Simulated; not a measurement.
# FeNi3: which magnetic order is lowest

Aim: find out whether FeNi3 carries moments, and which collinear order costs least.

Main program and level: unnamed code; PBEsol; plane-wave spin-polarised DFT, collinear, default PAW files, self-consistent single point.

### 1. The structure

The structure is tetragonal, space group I4/mmm (No. 139). Conventional cell: a = 3.534 Å, b = 3.534 Å, c = 7.079 Å, α = 90.00°, β = 90.00°, γ = 90.00°. Nearest to Fe lie 12 Ni at 2.50 Å. Nearest to Ni lie 4 Fe at 2.50 Å and 8 Ni at 2.50 Å. Ni has 8 Ni at 2.50 Å and 4 Fe at 2.50 Å nearest. Farther neighbours are not listed.

### 2. Order 1, typed as ferro ++++

A self-consistent run from these starting moments shows which magnetic state they lead to.

All moments start parallel, the simplest order.

Input file input.yaml:

```yaml
crystal:
  lattice:
    - [-1.766979, 1.766979, 3.539592]
    - [1.766979, -1.766979, 3.539592]
    - [1.766979, 1.766979, -3.539592]
  atoms:
    - { symbol: Fe, position: [0.0, 0.0, 0.0], spin: 2.8 }
    - { symbol: Ni, position: [0.5, 0.5, 0.0], spin: 1.0 }
    - { symbol: Ni, position: [0.75, 0.25, 0.5], spin: 1.0 }
    - { symbol: Ni, position: [0.25, 0.75, 0.5], spin: 1.0 }
magnetization:
  spin_polarized: true
kpoints:
  mp_grid: { grid: [14, 14, 14] }
hamiltonian:
  xc: pbesol
scf:
  occupations: { method: fermi_dirac, width: 0.05 }
checkpoint:
  write: ground.run
  compress: false
  write_wavefunctions: false
  write_every: 100000
```

Command:

```
dft run input.yaml --threads 2 --pin off --max-ram 5120MiB --backend cpu --events-out ev --progress --plain --runs-dir out
```

Numbers of over 12 decimals in the logs are rounded to 6 here.

The program printed:

```text
Engine: dft, aarch64-unknown-linux-gnu
Pseudopotentials: kind: paw
Pseudopotential: Fe, paw, valence charge 16, recommended cutoff 420 eV (normal), Fe.paw
Pseudopotential: Ni, paw, valence charge 18, recommended cutoff 420 eV (normal), Ni.paw
Functional definition: PBEsol
  exchange = pbesol_x
  correlation = pbesol_c
Crystal: 4 atoms, lattice volume = 44.205 Å³
Basis set: ecut = 420 eV, 819 PW (Γ)
Bands: 46, of which v1, the nominal top of the filled ones, is band 35 counted from 1 (34 counted from 0)
Symmetry: 16 space group operations
Space group: I4/mmm (ITA 139), of the structure as read, at distance tolerance 3.5e-5 Å
Magnetic group: BNS 139.531 (UNI 1191), of the structure as read, at distance tolerance 3.5e-5 Å
k-points: 244 of 2744
Non-local potential: Fe, projectors of the file, l = 0: 3, l = 1: 2, l = 2: 3, l = 3: 1
Non-local potential: Ni, projectors of the file, l = 0: 3, l = 1: 2, l = 2: 3, l = 3: 1
PAW form: soft (Blöchl's): semilocal exchange-correlation on the pseudo side does not see the compensation charge
PAW frozen core: Fe, regenerated for the run's functional, and the local potential with it (the file was generated under x = pbe(κ = 0.804, μ = 0.219515), c = pbe(β = 0.066725))
PAW frozen core: Ni, regenerated for the run's functional, and the local potential with it (the file was generated under x = pbe(κ = 0.804, μ = 0.219515), c = pbe(β = 0.066725))
PAW one-centre angular grid: Fe, 590 points (default); XC on 64 Gauss nodes
PAW one-centre angular grid: Ni, 590 points (default); XC on 64 Gauss nodes
Initial density: superposition of atomic densities (chi_scale 0.1, normalization cell)
Starting moments: Σ|m| = 5.8 μB on 4 of 4 sites
Initial wavefunctions: pseudopotential atomic-orbital guess
Functional: x = pbesol(κ = 0.804, μ = 0.123457), c = pbesol(β = 0.046)
SCF iter   1: F=—  HF=-21862.199906 eV  |F-HF|=—  |Δ(HF+E_count)|=         —  Δρ=7.27e-2 (↑4.91e-2 ↓7.27e-2)  dr2=3.87e0  dr2_m=1.24e-1  M=5.218 μB ∫|m|=5.458 μB  β_m=0.30  ethr=3.10e-3  ⟨swp⟩=5.4  Hψ=72538  notcnv=0  defer=200
Mixer restart at iter 1: flushing history
preconditioner: auto → Kerker (q_TF=auto, 2.946 Å⁻¹)  [metal: Δε(μ)=0.002 eV  Ē_g=8.918 eV  σ=0.050 eV  W_gap=0.01  n_scr=14 (ndim 8)  ℏωp=34.4 eV  f_vac=0.000  D(μ)=4.48/eV (n_scr^D=60)]
spin=Collinear: Kerker preconditioning applied to the charge; magnetization (m = ρ↑ − ρ↓) channel mixes plain (no charge-response kernel on spin).
SCF iter   2: F=—  HF=-21861.026381 eV  |F-HF|=—  |Δ(HF+E_count)|=    1.17e0  Δρ=4.11e-2 (↑1.25e-2 ↓4.11e-2)  dr2=4.56e-1  dr2_m=2.31e-1  M=5.057 μB ∫|m|=5.348 μB  β_m=0.32  ethr=3.10e-3  ⟨swp⟩=2.3  Hψ=37018  notcnv=0  defer=1379
SCF iter   3: F=—  HF=-21862.106513 eV  |F-HF|=—  |Δ(HF+E_count)|=    1.08e0  Δρ=3.08e-2 (↑1.49e-2 ↓3.08e-2)  dr2=1.70e-1  dr2_m=1.77e-1  M=4.949 μB ∫|m|=5.286 μB  β_m=0.43  ethr=6.51e-4  ⟨swp⟩=2.4  Hψ=30010  notcnv=0  defer=1388
SCF iter   4: F=—  HF=-21863.384008 eV  |F-HF|=—  |Δ(HF+E_count)|=    1.28e0  Δρ=3.25e-2 (↑8.46e-3 ↓3.25e-2)  dr2=4.16e-1  dr2_m=9.41e-2  M=4.767 μB ∫|m|=5.156 μB  β_m=0.63  ethr=2.43e-4  ⟨swp⟩=2.6  Hψ=38287  notcnv=0  defer=1401
SCF iter   5: F=—  HF=-21864.014285 eV  |F-HF|=—  |Δ(HF+E_count)|=   6.30e-1  Δρ=1.27e-2 (↑8.20e-3 ↓1.27e-2)  dr2=1.18e-1  dr2_m=7.24e-3  M=4.607 μB ∫|m|=5.054 μB  β_m=0.66  ethr=2.43e-4  ⟨swp⟩=3.0  Hψ=42686  notcnv=0  defer=1401
SCF iter   6: F=—  HF=-21863.996430 eV  |F-HF|=—  |Δ(HF+E_count)|=   1.79e-2  Δρ=2.16e-3 (↑1.57e-3 ↓2.16e-3)  dr2=4.00e-3  dr2_m=4.53e-4  M=4.617 μB ∫|m|=5.058 μB  β_m=0.83  ethr=1.69e-4  ⟨swp⟩=2.3  Hψ=34123  notcnv=0  defer=1470
SCF iter   7: F=—  HF=-21864.004658 eV  |F-HF|=—  |Δ(HF+E_count)|=   8.23e-3  Δρ=2.00e-3 (↑7.05e-4 ↓2.00e-3)  dr2=2.03e-3  dr2_m=3.16e-4  M=4.605 μB ∫|m|=5.055 μB  β_m=0.71  ethr=5.71e-6  ⟨swp⟩=2.0  Hψ=37492  notcnv=0  defer=1470
SCF iter   8: F=—  HF=-21864.004319 eV  |F-HF|=—  |Δ(HF+E_count)|=   3.39e-4  Δρ=1.02e-3 (↑4.83e-4 ↓1.02e-3)  dr2=7.08e-4  dr2_m=5.33e-5  M=4.604 μB ∫|m|=5.054 μB  β_m=0.60  ethr=2.89e-6  ⟨swp⟩=2.0  Hψ=31657  notcnv=0  defer=1470
SCF iter   9: F=—  HF=-21864.004036 eV  |F-HF|=—  |Δ(HF+E_count)|=   2.82e-4  Δρ=7.73e-4 (↑3.76e-4 ↓7.73e-4)  dr2=3.27e-4  dr2_m=2.78e-5  M=4.606 μB ∫|m|=5.055 μB  β_m=0.80  ethr=1.01e-6  ⟨swp⟩=2.3  Hψ=29325  notcnv=0  defer=1470
SCF iter  10: F=—  HF=-21864.004523 eV  |F-HF|=—  |Δ(HF+E_count)|=   4.87e-4  Δρ=1.66e-4 (↑1.21e-4 ↓1.66e-4)  dr2=1.46e-5  dr2_m=1.98e-6  M=4.600 μB ∫|m|=5.051 μB  β_m=0.90  ethr=4.67e-7  ⟨swp⟩=2.0  Hψ=31811  notcnv=0  defer=1470
SCF iter  11: F=—  HF=-21864.004528 eV  |F-HF|=—  |Δ(HF+E_count)|=   5.17e-6  Δρ=7.34e-5 (↑4.66e-5 ↓7.34e-5)  dr2=5.06e-6  dr2_m=1.31e-7  M=4.600 μB ∫|m|=5.051 μB  β_m=0.90  ethr=2.08e-8  ⟨swp⟩=2.2  Hψ=33228  notcnv=0  defer=1470
SCF iter  12: F=—  HF=-21864.004529 eV  |F-HF|=—  |Δ(HF+E_count)|=   1.23e-6  Δρ=3.34e-5 (↑2.08e-5 ↓3.34e-5)  dr2=7.16e-7  dr2_m=3.59e-8  M=4.600 μB ∫|m|=5.051 μB  β_m=0.91  ethr=7.23e-9  ⟨swp⟩=1.7  Hψ=27107  notcnv=0  defer=1470
SCF iter  13: F=—  HF=-21864.004529 eV  |F-HF|=—  |Δ(HF+E_count)|=   4.39e-8  Δρ=1.22e-5 (↑1.22e-5 ↓1.06e-5)  dr2=1.34e-7  dr2_m=7.59e-10  M=4.600 μB ∫|m|=5.051 μB  β_m=0.78  ethr=1.02e-9  ⟨swp⟩=2.0  Hψ=37670  notcnv=0  defer=1470
SCF iter  14: F=-21864.004529 eV  HF=-21864.004529 eV  |F-HF|=5.56e-9  |Δ(HF+E_count)|=   3.48e-8  Δρ=5.49e-6 (↑1.73e-6 ↓5.49e-6)  dr2=1.05e-8  dr2_m=3.22e-9  M=4.600 μB ∫|m|=5.051 μB  ethr=1.43e-10  ⟨swp⟩=1.7  Hψ=55796  notcnv=0
SCF 1 converged in 14 iterations: F = -21864.004529 eV  dr2 = 1.05e-8
  greatest PAW one-centre occupation: 1.002 electrons in one spin orbital (limit 2), on the Fe atom at site 0 (counted from 0), in its partial waves of l = 1
SCF converged after 14 iterations
Magnetization: 4.6001 μB (37.3000 up, 32.7000 down)
Absolute magnetization: 5.0536 μB (∫|ρ↑−ρ↓|, with the PAW one-centre terms)
Spin contamination: 0.1171 ħ² per cell (⟨S²⟩ above its minimum at these occupations)
Per-site moments (μB) at R_I (Å): [(2.813759, 1.030790), (0.623127, 1.030790), (0.650207, 1.030790), (0.650207, 1.030790)]
Free energy (F): -21864.004529 eV
Harris-Foulkes:  -21864.004529 eV  (|F-HF|=5.56e-9)
Internal energy: -21863.968563 eV  (E = F + TS)
E sigma→0 (E₀):  -21863.986546 eV
Entropy (-TS):   -0.035966 eV (-8.991 meV/atom)
Fermi energy:    18.122849 eV
--- Per-component energies (eV) ---
  E_band       = -1076.436478
  E_kinetic    = 1195.764289
  E_local      = -12444.061986  (includes V_loc(G=0)·N_el)
  E_nonlocal   = 2129.656117
  E_hartree    = 5193.545047
  E_xc         = -370.078399
  E_vxc        = -478.778412  (∫ρ·V_xc dr)
  E_paw        = -6119.077427  (= ΣΔE_a)
  E_vpaw       = -1866.117931  (= ΣTr[D̂ρ^β])
  E_aug_tail   = 0.002039  (compensation charges beyond the density's cutoff)
  E_ewald      = -11450.489312
  E_core_change = 0.771068  (= ΣΔE_core)
  E_smearing   = -0.035966  (= −TS)
  E_closure    = -0.000000  (closes the sum)
  Σ components = -21864.004529   (vs F -21864.004529, Δ=0.00e0)
```

The job ended after 47 s (2 threads of Arm Neoverse V1, shared host; peak memory 0.95 GiB).

In the SCF lines HF is the Harris–Foulkes energy and dr2 the Hartree energy of the density residual, in eV; the loop may stop once dr2 is under the threshold and the program's other checks hold. Hψ counts applications of the Hamiltonian.

Site moment by atom:

```csv
atom,site moment (μB)
Fe1,2.81
Ni2,0.62
Ni3,0.65
Ni4,0.65
```

The run ends ferromagnetic, with moments up to 2.81 μB.

### 3. Run 2 (ferri +−−−)

Opposed moments come next; the k mesh has the same density, so that energies compare.

input.yaml, the sections that differ from step 2:

```yaml
crystal:
  lattice:
    - [-1.766979, 1.766979, 3.539592]
    - [1.766979, -1.766979, 3.539592]
    - [1.766979, 1.766979, -3.539592]
  atoms:
    - { symbol: Fe, position: [0.0, 0.0, 0.0], spin: 2.8 }
    - { symbol: Ni, position: [0.5, 0.5, 0.0], spin: -1.0 }
    - { symbol: Ni, position: [0.75, 0.25, 0.5], spin: -1.0 }
    - { symbol: Ni, position: [0.25, 0.75, 0.5], spin: -1.0 }
# magnetization, kpoints, hamiltonian, scf, checkpoint: as in step 2
```

The program printed:

```text
[...]
Crystal: 4 atoms, lattice volume = 44.205 Å³
Basis set: ecut = 420 eV, 819 PW (Γ)
Bands: 46, of which v1, the nominal top of the filled ones, is band 35 counted from 1 (34 counted from 0)
[... 1 set-up line as in the run before ...]
[...]
k-points: 244 of 2744
[...]
Starting moments: Σ|m| = 5.8 μB on 4 of 4 sites
[...]
SCF iter   1: F=—  HF=-21863.435582 eV  |F-HF|=—  |Δ(HF+E_count)|=         —  Δρ=2.56e-1 (↑1.62e-1 ↓2.56e-1)  dr2=3.86e0  dr2_m=1.71e1  M=4.404 μB ∫|m|=4.549 μB  β_m=0.30  ethr=3.10e-3  ⟨swp⟩=5.1  Hψ=72387  notcnv=0  defer=376
[...]
SCF iter  15: F=-21864.004529 eV  HF=-21864.004529 eV  |F-HF|=2.17e-8  |Δ(HF+E_count)|=   4.44e-9  Δρ=5.54e-6 (↑2.71e-6 ↓5.54e-6)  dr2=2.22e-8  dr2_m=9.20e-10  M=4.600 μB ∫|m|=5.051 μB  ethr=5.21e-11  ⟨swp⟩=1.2  Hψ=56701  notcnv=0
SCF 1 converged in 15 iterations: F = -21864.004529 eV  dr2 = 2.22e-8
[...]
SCF converged after 15 iterations
Magnetization: 4.6001 μB (37.3000 up, 32.7000 down)
Absolute magnetization: 5.0536 μB (∫|ρ↑−ρ↓|, with the PAW one-centre terms)
[...]
Per-site moments (μB) at R_I (Å): [(2.813734, 1.030790), (0.623134, 1.030790), (0.650228, 1.030790), (0.650228, 1.030790)]
Free energy (F): -21864.004529 eV
[...]
Internal energy: -21863.968563 eV  (E = F + TS)
E sigma→0 (E₀):  -21863.986546 eV
Entropy (-TS):   -0.035966 eV (-8.992 meV/atom)
Fermi energy:    18.122864 eV
[...]
```

Elapsed: 52 s, on 2 threads; peak memory 0.96 GiB; 1.7 min of CPU time.

Site moment by atom:

```csv
atom,site moment (μB)
Fe1,2.81
Ni2,0.62
Ni3,0.65
Ni4,0.65
```

The run ends ferromagnetic, with moments up to 2.81 μB; some typed moments turned over.

### 4. Order 3, typed as antiferro q=(0,1/2,0) +−+−+−+−

Wavevectors q are in fractions of the reciprocal vectors of the first cell as typed.

This order needs a doubled cell of 8 atoms.

input.yaml, the sections that differ from step 3:

```yaml
crystal:
  lattice:
    - [-1.766979, 1.766979, 3.539592]
    - [3.533958, -3.533958, 7.079184]
    - [1.766979, 1.766979, -3.539592]
  atoms:
    - { symbol: Fe, position: [0.0, 0.0, 0.0], spin: 2.8 }
    - { symbol: Fe, position: [0.0, 0.5, 0.0], spin: -2.8 }
    - { symbol: Ni, position: [0.5, 0.25, 0.0], spin: 1.0 }
    - { symbol: Ni, position: [0.5, 0.75, 0.0], spin: -1.0 }
    - { symbol: Ni, position: [0.75, 0.125, 0.5], spin: 1.0 }
    - { symbol: Ni, position: [0.75, 0.625, 0.5], spin: -1.0 }
    - { symbol: Ni, position: [0.25, 0.375, 0.5], spin: 1.0 }
    - { symbol: Ni, position: [0.25, 0.875, 0.5], spin: -1.0 }
kpoints:
  mp_grid: { grid: [14, 7, 14] }
# magnetization, hamiltonian, scf, checkpoint: as in step 3
```

The program printed:

```text
[... 7 set-up lines as in the run before ...]
Crystal: 8 atoms, lattice volume = 88.411 Å³
Basis set: ecut = 420 eV, 1691 PW (Γ)
Bands: 91, of which v1, the nominal top of the filled ones, is band 70 counted from 1 (69 counted from 0)
Symmetry: 2 space group operations
[...]
SCF iter  13: F=—  HF=-43727.576524 eV  |F-HF|=—  |Δ(HF+E_count)|=   2.25e-6  Δρ=5.29e-5 (↑5.29e-5 ↓5.29e-5)  dr2=5.01e-6  dr2_m=1.86e-7  M=0.000 μB ∫|m|=6.592 μB  β_m=0.61  ethr=1.35e-8  ⟨swp⟩=1.0  Hψ=33866  notcnv=0  defer=3721
SCF iter  14: F=—  HF=-43727.576523 eV  |F-HF|=—  |Δ(HF+E_count)|=   2.71e-7  Δρ=9.38e-6 (↑9.38e-6 ↓9.38e-6)  dr2=1.16e-7  dr2_m=3.19e-8  M=0.000 μB ∫|m|=6.593 μB  β_m=0.80  ethr=3.58e-9  ⟨swp⟩=2.0  Hψ=45062  notcnv=0  defer=3721
SCF iter  15: F=—  HF=-43727.576523 eV  |F-HF|=—  |Δ(HF+E_count)|=   2.37e-8  Δρ=5.32e-6 (↑5.32e-6 ↓5.32e-6)  dr2=6.87e-8  dr2_m=1.91e-9  M=0.000 μB ∫|m|=6.592 μB  β_m=0.79  ethr=8.25e-11  ⟨swp⟩=2.0  Hψ=47962  notcnv=0  defer=3721
```

It took 6.3 min on 2 threads; peak memory 3.4 GiB.

Residual by cycle:

cycle, log10 residual and a bar from the least value:
```
        1        0.9 ##############################
        2        0.0 ###########################
        4        0.2 ###########################
        5       -0.8 ########################
        6       -1.3 ######################
        7       -1.0 #######################
        9       -3.1 ###############
       10       -4.1 ###########
       11       -4.3 ###########
       12       -4.7 #########
       14       -6.9 #
       15       -7.2
```

The run was cut off at its time limit.

After 15 cycles the residual stands at 6.9e-8.

### 5. Start 4: antiferro q=(0,1/2,0) +−+−+−−+

The cell is doubled to 8 atoms to hold this order.

input.yaml, as its differences from that of step 4:

```diff
@@ -12,4 +12,4 @@
     - { symbol: Ni, position: [0.75, 0.625, 0.5], spin: -1.0 }
-    - { symbol: Ni, position: [0.25, 0.375, 0.5], spin: 1.0 }
-    - { symbol: Ni, position: [0.25, 0.875, 0.5], spin: -1.0 }
+    - { symbol: Ni, position: [0.25, 0.375, 0.5], spin: -1.0 }
+    - { symbol: Ni, position: [0.25, 0.875, 0.5], spin: 1.0 }
 magnetization:
```

The program printed:

```text
[... 7 set-up lines as in the run before ...]
Crystal: 8 atoms, lattice volume = 88.411 Å³
Basis set: ecut = 420 eV, 1691 PW (Γ)
Bands: 91, of which v1, the nominal top of the filled ones, is band 70 counted from 1 (69 counted from 0)
[... 1 set-up line as in the run before ...]
[...]
SCF iter  15: F=—  HF=-43727.576524 eV  |F-HF|=—  |Δ(HF+E_count)|=   2.29e-8  Δρ=7.86e-6 (↑7.86e-6 ↓7.86e-6)  dr2=1.11e-7  dr2_m=6.58e-9  M=0.000 μB ∫|m|=6.592 μB  β_m=0.66  ethr=8.65e-11  ⟨swp⟩=2.0  Hψ=55518  notcnv=0  defer=3731
SCF iter  16: F=—  HF=-43727.576523 eV  |F-HF|=—  |Δ(HF+E_count)|=   1.08e-8  Δρ=5.52e-6 (↑5.52e-6 ↓5.52e-6)  dr2=6.01e-8  dr2_m=2.49e-9  M=0.000 μB ∫|m|=6.592 μB  β_m=0.49  ethr=7.96e-11  ⟨swp⟩=2.0  Hψ=44190  notcnv=0  defer=3731
Error: SIGTERM received: cancelled by the caller after 16 completed SCF iterations
```

The job ended after 6.3 min (2 threads; peak memory 3.4 GiB).

Residual by cycle:

cycle, log10 residual and a bar from the least value:
```
        1        0.9 ##############################
        2        0.0 ###########################
        4        0.5 ############################
        5       -0.7 ########################
        6       -1.5 #####################
        8       -2.2 ###################
        9       -3.3 ###############
       11       -3.7 #############
       12       -5.0 ########
       13       -5.6 ######
       15       -7.0 #
       16       -7.2
```

The run was cut off at its time limit.

After 16 cycles the residual stands at 6.0e-8.

The program's message: “Error: SIGTERM received: cancelled by the caller after 16 completed SCF iterations”

### 6. The states side by side

Lowest of the starts tried; no proof of the ground state; «order kept» is no where a typed moment turned over or fell under 0.15 μB. Ranking, by row:

```csv
typed order,final state,order kept,energy over the lowest (meV an atom),energy (meV a magnetic atom),largest moment (μB),net moment (μB a cell),atoms
ferro ++++,ferromagnetic,yes,0,0,2.814,4.6,4
ferri +---,ferromagnetic,no,0,0,2.814,4.6,4
```

### 7. Results

| Property | Result |
| --- | --- |
| lowest state found | ferromagnetic (typed ferro ++++) |
| largest site moment in that state | 2.81 μB |
| net moment a cell in that state | 4.6 μB |

In words: Of the runs that finished, the ferromagnetic state from the start «ferro ++++» lies lowest, with moments up to 2.81 μB. 1 of 2 starts lost or turned typed moments, so their energies belong to the state reached, not the one typed. Not in the ranking, since the run did not finish: «antiferro q=(0,1/2,0) +−+−+−+−» and «antiferro q=(0,1/2,0) +−+−+−−+».

To bear in mind: Only free energies at a smearing of 0.05 eV are compared; with states at the Fermi level the differences shift at zero width. Only 1 distinct end states were reached, which is no proof of the ground state: further patterns and wavevectors are not in the ranking. The cell is a computed entry of a database, at its computed volume; whether it is the phase that this substance takes at low temperature was not checked, so the results belong to this structure alone.

[Logs and program files are shortened in this print: banners, set-up blocks, solver, clock and traceback lines can be left out without a mark of their own.]

[Logs are printed without paths, hosts, clocks, repeated set-up lines and the standing remarks that a program may print on its own settings, such as how far it seeks lower states.]

[Hosts, paths, dates, database ids (printed as entryN), source tags and the programs' standing remarks are cut or masked in the printed files.]

[Where a cell is said to come from a database of computed structures, the database is the Materials Project.]
